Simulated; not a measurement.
## Knight shifts in TaV2

Aim: the contact shift that conduction electrons give to the nuclei of TaV2, and how far it is converged.

Method: DFT, PBE, plane-wave PAW, default files (PAW set soft_2), collinear spin, scalar-relativistic.

### 1. Set-up

Symmetry: Fd-3m, No. 227, cubic system. The conventional cell has a = 7.160 Å, b = 7.160 Å, c = 7.160 Å, α = 90.00°, β = 90.00°, γ = 90.00°. Ta has 12 V at 2.97 Å and 4 Ta at 3.10 Å nearest. V has 6 V at 2.53 Å and 6 Ta at 2.97 Å nearest. Farther neighbours are not listed.

Structure file:

```cif
data_structure
_symmetry_space_group_name_H-M 'Fd-3m:1'
_symmetry_Int_Tables_number 227
_cell_length_a 7.1600
_cell_length_b 7.1600
_cell_length_c 7.1600
_cell_angle_alpha 90.000
_cell_angle_beta 90.000
_cell_angle_gamma 90.000
_cell_volume 367.06
loop_
_atom_site_label
_atom_site_type_symbol
_atom_site_symmetry_multiplicity
_atom_site_Wyckoff_symbol
_atom_site_fract_x
_atom_site_fract_y
_atom_site_fract_z
_atom_site_occupancy
Ta1 Ta 8 a 0.25000 0.25000 0.25000 1
V1 V 16 d 0.37500 0.62500 0.37500 1
```

The cell is an entry of the Crystallography Open Database; it need not be the form that is stable at ambient conditions.

### 2. The crystal in a Zeeman field

A field acting on the spins alone polarises the electrons at the Fermi level, and through exchange the cores. The spin density that this leaves at a nucleus gives the contact field (2μ₀/3) μB ρ_s, and its ratio to B is the isotropic contact shift K; the spin-dipolar anisotropy is not included. The field, 300 T, is far above laboratory fields so that the moment stands clear of numerical noise; it splits the spins by 35 meV, against a smearing of 100 meV. The net moment comes from states near the Fermi level, so the mesh must be dense.

input.yaml

```yaml
crystal:
  lattice:
    - [0.0, 3.58, 3.58]
    - [3.58, 0.0, 3.58]
    - [3.58, 3.58, 0.0]
  atoms:
    - { symbol: Ta, position: [0.75, 0.75, 0.75] }
    - { symbol: Ta, position: [0.5, 0.5, 0.5] }
    - { symbol: V, position: [0.125, 0.625, 0.125] }
    - { symbol: V, position: [0.125, 0.125, 0.625] }
    - { symbol: V, position: [0.625, 0.125, 0.125] }
    - { symbol: V, position: [0.125, 0.125, 0.125] }
kpoints:
  mp_grid: { grid: [8, 8, 8] }
scf:
  lower_state_search: "off"
  occupations: { method: fermi_dirac, width: 0.1 }
  convergence: { dr2_threshold: 1.0e-10 }
hamiltonian:
  xc: pbe
output:
  efg:
    contact_densities: true
    quadrupole_moments_barn: { Ta: 3.17, V: -0.052 }
  forces: false
  dos: { de: 0.02 }
  write_density: true
  write_potential: true
  elf: true
  volumetric_format: npy
magnetization:
  spin_polarized: true
  magnetic_field: 300
```

Started as:

```sh
dft run input.yaml --threads 4 --pin off --max-ram 8192MiB --backend cpu --events-out ev --progress --plain --runs-dir out
```

Numbers of over 12 decimals in the logs are rounded to 6 here.

Output:

```text
[a pick of lines, long numbers rounded; other set-up, energy and force rows are left out]
Functional definition: PBE
Basis set: ecut = 420 eV, 1807 PW (Γ)
Symmetry: 48 space group operations
k-points: 29 of 512
SCF iter   1: F=—  HF=-31517.065934 eV  |F-HF|=—  |Δ(HF+E_count)|=         —  Δρ=3.44e-2 (↑3.38e-2 ↓3.44e-2)  dr2=8.04e0  dr2_m=1.05e-3  M=0.150 μB ∫|m|=0.150 μB  β_m=1.00  ethr=3.10e-3  ⟨swp⟩=4.6  Hψ=10987  notcnv=0  defer=2
preconditioner: auto → Kerker (q_TF=auto, 2.655 Å⁻¹)  [metal: Δε(μ)=0.006 eV  Ē_g=4.450 eV  σ=0.100 eV  W_gap=0.01  n_scr=26 (ndim 8)  ℏωp=21.2 eV  f_vac=0.000  D(μ)=8.64/eV (n_scr^D=112)]
SCF iter   2: F=—  HF=-31515.899553 eV  |F-HF|=—  |Δ(HF+E_count)|=    1.17e0  Δρ=2.43e-2 (↑2.42e-2 ↓2.43e-2)  dr2=3.58e0  dr2_m=2.26e-4  M=0.216 μB ∫|m|=0.216 μB  β_m=1.00  ethr=3.10e-3  ⟨swp⟩=2.0  Hψ=4348  notcnv=0  defer=141
SCF iter   3: F=—  HF=-31504.929152 eV  |F-HF|=—  |Δ(HF+E_count)|=    1.10e1  Δρ=1.18e-1 (↑1.18e-1 ↓9.64e-2)  dr2=6.92e-1  dr2_m=9.55e0  M=11.717 μB ∫|m|=11.717 μB  ethr=3.10e-3  ⟨swp⟩=3.7  Hψ=6019  notcnv=0  defer=141
SCF iter   4: F=—  HF=-31512.342567 eV  |F-HF|=—  |Δ(HF+E_count)|=         —  Δρ=6.59e-2 (↑6.53e-2 ↓6.59e-2)  dr2=5.68e-2  dr2_m=3.59e0  M=3.984 μB ∫|m|=3.988 μB  β_m=0.30  ethr=8.87e-4  ⟨swp⟩=2.6  Hψ=4342  notcnv=0  defer=102
SCF iter   5: F=—  HF=-31513.271387 eV  |F-HF|=—  |Δ(HF+E_count)|=   9.29e-1  Δρ=5.51e-2 (↑5.51e-2 ↓5.39e-2)  dr2=3.57e-2  dr2_m=2.48e0  M=3.084 μB ∫|m|=3.144 μB  β_m=0.30  ethr=7.28e-5  ⟨swp⟩=2.1  Hψ=4211  notcnv=0  defer=102
SCF iter   6: F=—  HF=-31513.888247 eV  |F-HF|=—  |Δ(HF+E_count)|=   6.17e-1  Δρ=4.43e-2 (↑4.43e-2 ↓4.43e-2)  dr2=1.49e-2  dr2_m=1.65e0  M=2.453 μB ∫|m|=2.605 μB  β_m=0.30  ethr=4.58e-5  ⟨swp⟩=2.0  Hψ=4023  notcnv=0  defer=102
SCF iter   7: F=—  HF=-31514.283534 eV  |F-HF|=—  |Δ(HF+E_count)|=   3.95e-1  Δρ=3.61e-2 (↑3.61e-2 ↓3.51e-2)  dr2=9.34e-3  dr2_m=1.06e0  M=2.013 μB ∫|m|=2.227 μB  β_m=0.30  ethr=1.91e-5  ⟨swp⟩=1.7  Hψ=3569  notcnv=0  defer=102
SCF iter   8: F=—  HF=-31514.530755 eV  |F-HF|=—  |Δ(HF+E_count)|=   2.47e-1  Δρ=2.84e-2 (↑2.84e-2 ↓2.82e-2)  dr2=7.75e-4  dr2_m=6.73e-1  M=1.701 μB ∫|m|=1.941 μB  β_m=0.30  ethr=1.20e-5  ⟨swp⟩=2.0  Hψ=3980  notcnv=0  defer=102
SCF iter   9: F=—  HF=-31514.683132 eV  |F-HF|=—  |Δ(HF+E_count)|=   1.52e-1  Δρ=2.25e-2 (↑2.24e-2 ↓2.25e-2)  dr2=2.94e-4  dr2_m=4.24e-1  M=1.474 μB ∫|m|=1.717 μB  β_m=0.30  ethr=9.94e-7  ⟨swp⟩=2.0  Hψ=5395  notcnv=0  defer=102
SCF iter  10: F=—  HF=-31514.776746 eV  |F-HF|=—  |Δ(HF+E_count)|=   9.36e-2  Δρ=1.78e-2 (↑1.78e-2 ↓1.78e-2)  dr2=4.42e-4  dr2_m=2.67e-1  M=1.303 μB ∫|m|=1.536 μB  β_m=0.56  ethr=3.77e-7  ⟨swp⟩=2.0  Hψ=5404  notcnv=0  defer=102
SCF iter  11: F=—  HF=-31514.934214 eV  |F-HF|=—  |Δ(HF+E_count)|=   1.57e-1  Δρ=4.19e-3 (↑4.04e-3 ↓4.19e-3)  dr2=6.08e-4  dr2_m=1.41e-2  M=0.615 μB ∫|m|=0.777 μB  β_m=0.82  ethr=3.77e-7  ⟨swp⟩=3.0  Hψ=6285  notcnv=0  defer=102
SCF iter  12: F=—  HF=-31514.947084 eV  |F-HF|=—  |Δ(HF+E_count)|=   1.29e-2  Δρ=1.24e-3 (↑1.24e-3 ↓1.15e-3)  dr2=3.97e-5  dr2_m=1.19e-3  M=0.351 μB ∫|m|=0.423 μB  β_m=0.91  ethr=3.77e-7  ⟨swp⟩=2.9  Hψ=5876  notcnv=0  defer=85
SCF iter  13: F=—  HF=-31514.949233 eV  |F-HF|=—  |Δ(HF+E_count)|=   2.15e-3  Δρ=3.68e-4 (↑2.49e-4 ↓3.68e-4)  dr2=3.61e-4  dr2_m=3.30e-5  M=0.249 μB ∫|m|=0.252 μB  β_m=0.86  ethr=5.09e-8  ⟨swp⟩=3.0  Hψ=6402  notcnv=0  defer=77
SCF iter  14: F=—  HF=-31514.949278 eV  |F-HF|=—  |Δ(HF+E_count)|=   4.51e-5  Δρ=2.57e-4 (↑2.57e-4 ↓2.26e-4)  dr2=2.59e-4  dr2_m=1.23e-5  M=0.247 μB ∫|m|=0.247 μB  β_m=0.77  ethr=5.09e-8  ⟨swp⟩=2.0  Hψ=5320  notcnv=0  defer=75
SCF iter  15: F=—  HF=-31514.949274 eV  |F-HF|=—  |Δ(HF+E_count)|=   3.99e-6  Δρ=1.09e-4 (↑1.09e-4 ↓1.02e-4)  dr2=3.57e-5  dr2_m=3.87e-6  M=0.250 μB ∫|m|=0.250 μB  β_m=0.88  ethr=5.09e-8  ⟨swp⟩=2.0  Hψ=3898  notcnv=0  defer=75
[...]
SCF converged after 20 iterations
Magnetization: 0.2570 μB (39.1285 up, 38.8715 down)
Absolute magnetization: 0.2570 μB (∫|ρ↑−ρ↓|, with the PAW one-centre terms)
Per-site moments (μB) at R_I (Å): [(0.0091243, 1.224456), (0.0091243, 1.224456), (0.038042, 1.044220), (0.038042, 1.044220), (0.038042, 1.044220), (0.038042, 1.044220)]
Free energy (F): -31514.949282 eV
Fermi energy:    16.815659 eV
--- PAW observables at the nuclei: V_zz in 10²¹ V/m², potentials from the cell's mean, atoms counted from 1 ---
  atom   1  Ta V_zz =    -0.000000   η = 0.0000   by run symmetry: forbidden   C_q = -0.0000 MHz
            electrostatic potential = -14496.069476 V   contact ρ = 8154544.340656 e/Å³   contact ρ_s (e/Å³): all electrons -0.110465, valence -0.122661
  atom   2  Ta V_zz =    -0.000000   η = 0.0000   by run symmetry: forbidden   C_q = -0.0000 MHz
            electrostatic potential = -14496.069476 V   contact ρ = 8154544.340656 e/Å³   contact ρ_s (e/Å³): all electrons -0.110465, valence -0.122661
  atom   3  V  V_zz =    +2.589439   η = 0.0000   by run symmetry: allowed   C_q = -3.2558 MHz
            electrostatic potential = -2700.559920 V   contact ρ = 66013.586011 e/Å³   contact ρ_s (e/Å³): all electrons +0.057534, valence +0.111042
  atom   4  V  V_zz =    +2.589439   η = 0.0000   by run symmetry: allowed   C_q = -3.2558 MHz
            electrostatic potential = -2700.559920 V   contact ρ = 66013.586011 e/Å³   contact ρ_s (e/Å³): all electrons +0.057534, valence +0.111042
  atom   5  V  V_zz =    +2.589439   η = 0.0000   by run symmetry: allowed   C_q = -3.2558 MHz
            electrostatic potential = -2700.559920 V   contact ρ = 66013.586011 e/Å³   contact ρ_s (e/Å³): all electrons +0.057534, valence +0.111042
  atom   6  V  V_zz =    +2.589439   η = 0.0000   by run symmetry: allowed   C_q = -3.2558 MHz
            electrostatic potential = -2700.559920 V   contact ρ = 66013.586011 e/Å³   contact ρ_s (e/Å³): all electrons +0.057534, valence +0.111042
--- Band table (eV; the first three rows and the last of 58) ---
  k-point 0 ↑: bands = ["-50.3788", "-50.3434", "-46.7425", "-46.5200", "-46.5200", "-46.5200", "-21.2758", "-20.7664", "-20.7664", "-20.7664", "-20.5987", "-20.5987", "-20.1794", "-20.1794", "-20.1794", "-20.0239", "-20.0239", "-20.0239", "-16.9298", "-16.9298", "-16.9298", "-16.7186", "-16.7186", "-16.7186", "9.8638", "13.3084", "14.2469", "14.2469", "14.2469", "15.1955", "15.1955", "15.1955", "15.8577", "15.8577", "15.9911", "15.9911", "16.8257", "16.8257", "16.8257", "18.1378", "18.1378", "18.1378", "18.6400", "18.6400", "19.1078", "19.1078", "19.1078", "19.5640", "20.1626", "20.1626", "20.1626", "21.1465", "21.1465", "21.1465"]
  k-point 1 ↑: bands = ["-50.3777", "-50.3444", "-46.7364", "-46.5265", "-46.5200", "-46.5200", "-21.2473", "-20.7575", "-20.7532", "-20.7532", "-20.5930", "-20.5930", "-20.1949", "-20.1949", "-20.1794", "-20.0641", "-20.0291", "-20.0291", "-16.9303", "-16.9303", "-16.9243", "-16.7261", "-16.7173", "-16.7173", "10.0480", "13.3877", "14.2454", "14.2454", "14.3015", "14.9112", "15.2277", "15.2277", "15.9708", "15.9708", "16.0345", "16.0345", "16.6718", "16.7582", "16.7582", "18.1326", "18.1328", "18.1328", "18.6053", "18.6053", "19.0159", "19.0889", "19.1364", "19.1364", "20.1443", "20.1443", "20.7715", "21.0166", "21.0166", "21.1465"]
  k-point 2 ↑: bands = ["-50.3750", "-50.3471", "-46.7199", "-46.5438", "-46.5201", "-46.5201", "-21.1745", "-20.7243", "-20.7232", "-20.7232", "-20.5687", "-20.5687", "-20.2436", "-20.2436", "-20.1793", "-20.1762", "-20.0389", "-20.0389", "-16.9314", "-16.9314", "-16.9164", "-16.7391", "-16.7142", "-16.7142", "10.5762", "13.4929", "14.2263", "14.2661", "14.2661", "14.5631", "15.3570", "15.3570", "16.0768", "16.0768", "16.1571", "16.1571", "16.3320", "16.6879", "16.6879", "18.0634", "18.1524", "18.1524", "18.3287", "18.4550", "18.4550", "19.0438", "19.2195", "19.2195", "19.9761", "19.9761", "20.8362", "20.8362", "21.1463", "21.3720"]
  k-point 28 ↓: bands = ["-50.3229", "-50.3229", "-46.5626", "-46.5626", "-46.4501", "-46.4501", "-20.7473", "-20.7473", "-20.5442", "-20.5442", "-20.3820", "-20.3820", "-20.3767", "-20.3767", "-20.1984", "-20.1984", "-20.0501", "-20.0501", "-16.9177", "-16.9177", "-16.7843", "-16.7843", "-16.6563", "-16.6563", "13.2020", "13.2020", "13.6425", "13.6425", "15.1894", "15.1894", "15.4832", "15.4832", "15.9105", "15.9105", "16.0871", "16.0871", "16.5636", "16.5636", "16.8102", "16.8102", "17.3281", "17.3281", "18.3844", "18.3844", "19.3851", "19.3851", "19.5169", "19.5169", "19.8882", "19.8882", "20.5208", "20.5208", "20.8946", "20.8946"]
```

Run time: 12 s. Hardware: 4 threads of Arm Neoverse V1, shared host; peak memory 0.67 GiB; 44 s of CPU time.

The moment is 0.257 μB a cell, a spin susceptibility of 79.7 × 10⁻⁶ emu per mole of atoms. With 7.769 T for 1 e/Å³:

| site | nucleus | contact shift (ppm) | from valence states | rest (mostly cores) |
| --- | --- | --- | --- | --- |
| Ta | 181Ta | -2860 | -3180 | 316 |
| V | 51V | 1490 | 2880 | -1390 |

The split depends on the files: semicore shells that they treat as valence count in the first part.

Spin density in the ac plane of a cell with a along [110], b along [-110] and c along [001] of the cube at fractional y = 0.000, with atoms of Ta and V within 0.2 Å of it.

Values in units of 1e-2 e/Å³, 10 rows by 16 columns, each cell a mean:
```
0.1 0.1 0.2 0.3 0.3 0.2 0.1 0.1 0.1 0.1 0.2 0.3 0.3 0.2 0.1 0.1
0.1 0.2 0.3 0.3 0.3 0.3 0.2 0.1 0.1 0.2 0.3 0.3 0.3 0.3 0.2 0.1
0.2 0.4 0.5 0.4 0.4 0.5 0.4 0.2 0.2 0.4 0.5 0.4 0.4 0.5 0.4 0.2
0.4 1.9 2.6 0.5 0.4 1.9 2.6 0.5 0.4 1.9 2.6 0.5 0.4 1.9 2.6 0.5
0.4 0.7 0.9 0.3 0.3 0.7 0.9 0.4 0.4 0.7 0.9 0.3 0.3 0.7 0.9 0.4
0.4 0.3 0.2 0.1 0.1 0.2 0.3 0.3 0.4 0.3 0.2 0.1 0.1 0.2 0.3 0.3
0.3 0.2 0.2 0.1 0.1 0.1 0.2 0.3 0.3 0.2 0.2 0.1 0.1 0.1 0.2 0.3
0.2 0.1 0.1 0.2 0.2 0.1 0.1 0.2 0.2 0.1 0.1 0.2 0.2 0.1 0.1 0.2
0.1 0.0 0.0 0.1 0.1 0.0 0.0 0.1 0.1 0.0 0.0 0.1 0.1 0.0 0.0 0.1
0.2 0.1 0.1 0.1 0.1 0.1 0.1 0.2 0.2 0.1 0.1 0.1 0.1 0.1 0.1 0.2
```
Columns run along a (10.1 Å), rows up along c (7.2 Å), edges of the conventional cell, whose origin can differ from the input's. Atoms in or near the plane, at fractional coordinates: Ta at (0.25, 0.25), Ta at (0.75, 0.25), Ta at (0.00, 0.00), Ta at (0.50, 0.00), V at (0.37, 0.62), V at (0.88, 0.62), V at (0.12, 0.62), V at (0.62, 0.62).

### 3. Is the response linear?

The shift is a ratio that holds only while the moment grows in step with the field, so the field is doubled.

input.yaml: that of step 2 with these lines changed.

```diff
@@ -25,9 +25,4 @@
   forces: false
-  dos: { de: 0.02 }
-  write_density: true
-  write_potential: true
-  elf: true
-  volumetric_format: npy
 magnetization:
   spin_polarized: true
-  magnetic_field: 300
+  magnetic_field: 600
```

Output:

```text
[a pick of lines, long numbers rounded; other set-up, energy and force rows are left out]
[...]
Basis set: ecut = 420 eV, 1807 PW (Γ)
[... 1 set-up line as in the run before ...]
k-points: 29 of 512
[...]
SCF converged after 19 iterations
Magnetization: 0.4899 μB (39.2450 up, 38.7550 down)
Absolute magnetization: 0.4899 μB (∫|ρ↑−ρ↓|, with the PAW one-centre terms)
Per-site moments (μB) at R_I (Å): [(0.017107, 1.224456), (0.017107, 1.224456), (0.072751, 1.044220), (0.072751, 1.044220), (0.072751, 1.044220), (0.072751, 1.044220)]
Free energy (F): -31514.955814 eV
Fermi energy:    16.822197 eV
[...]
atom   1  Ta V_zz =    +0.000000   η = 0.0000   by run symmetry: forbidden   C_q = +0.0000 MHz
[...]
atom   2  Ta V_zz =    -0.000000   η = 0.0000   by run symmetry: forbidden   C_q = -0.0000 MHz
[...]
atom   3  V  V_zz =    +2.535923   η = 0.0000   by run symmetry: allowed   C_q = -3.1886 MHz
[...]
atom   4  V  V_zz =    +2.535923   η = 0.0000   by run symmetry: allowed   C_q = -3.1886 MHz
[...]
atom   5  V  V_zz =    +2.535923   η = 0.0000   by run symmetry: allowed   C_q = -3.1886 MHz
[...]
atom   6  V  V_zz =    +2.535923   η = 0.0000   by run symmetry: allowed   C_q = -3.1886 MHz
[...]
```

Elapsed: 11 s, on 4 threads; peak memory 0.6 GiB.

The moment goes from 0.257 to 0.490 μB, a factor of 1.91, and the shift of Ta from -2860 to -2740 ppm. The response is not linear at these fields: Ta moves by +121 ppm, so the values depend on the field used.

### 4. How settled the numbers are

Each row names what differs in the settings from the first run, the PAW files staying the same unless named (PBE, default files (PAW set soft_2), mesh 8×8×8, fermi dirac smearing of 0.1 eV, cutoff 420 eV, 300 T). Shifts in ppm; times on 4 threads of Arm Neoverse V1, shared host.

| run | time | χ_s (10⁻⁶ emu/mol) | Ta | V |
| --- | --- | --- | --- | --- |
| first run | 12 s | 79.7 | -2860 | 1490 |
| volume × 1.040 | 11 s | 88.8 | -3690 | 1310 |
| fermi dirac 0.15 eV | 11 s | 60.5 | -2210 | 1080 |
| gaussian 0.1 eV | 9.9 s | 183 | -6980 | 3090 |

### 5. What came out

- 181Ta contact shift: -2860 ppm
- 51V contact shift: 1490 ppm
- spin susceptibility: 79.7 × 10⁻⁶ emu per mole of atoms

What this shows: The spin part of the Knight shift is -2860 ppm on Ta and 1490 ppm on V in the first run. For its size, with shifts under 60 ppm counted as 60, Ta moves most with the settings. Another form of smearing at the same width (gaussian) changes the shift of Ta by -4124 ppm; it is narrower in effect than Fermi-Dirac smearing, so mesh noise enters. Widening the smearing to 0.15 eV changes the shift of Ta by +651 ppm. No row of the table has a finer mesh on this cell, so the value may still hold a sampling error. Over the rows of this table on the first cell the shift spans -6980 to -2210 ppm on Ta and 1080 to 3090 ppm on V. On V the cores give a negative part that offsets part of the valence part, as is usual where d states carry the induced moment. 1 further run of this session (failed, refused or on trial settings) is not shown. The orbital shift is left out; on d- and f-block metals such as Ta and V it can be large. Spin-orbit coupling is missing.

[Logs are printed without paths, hosts, clocks, repeated set-up lines and the standing remarks that a program may print on its own settings, such as how far it seeks lower states.]

[Hosts, paths, dates, database ids (printed as entryN), source tags and the programs' standing remarks are cut or masked in the printed files.]
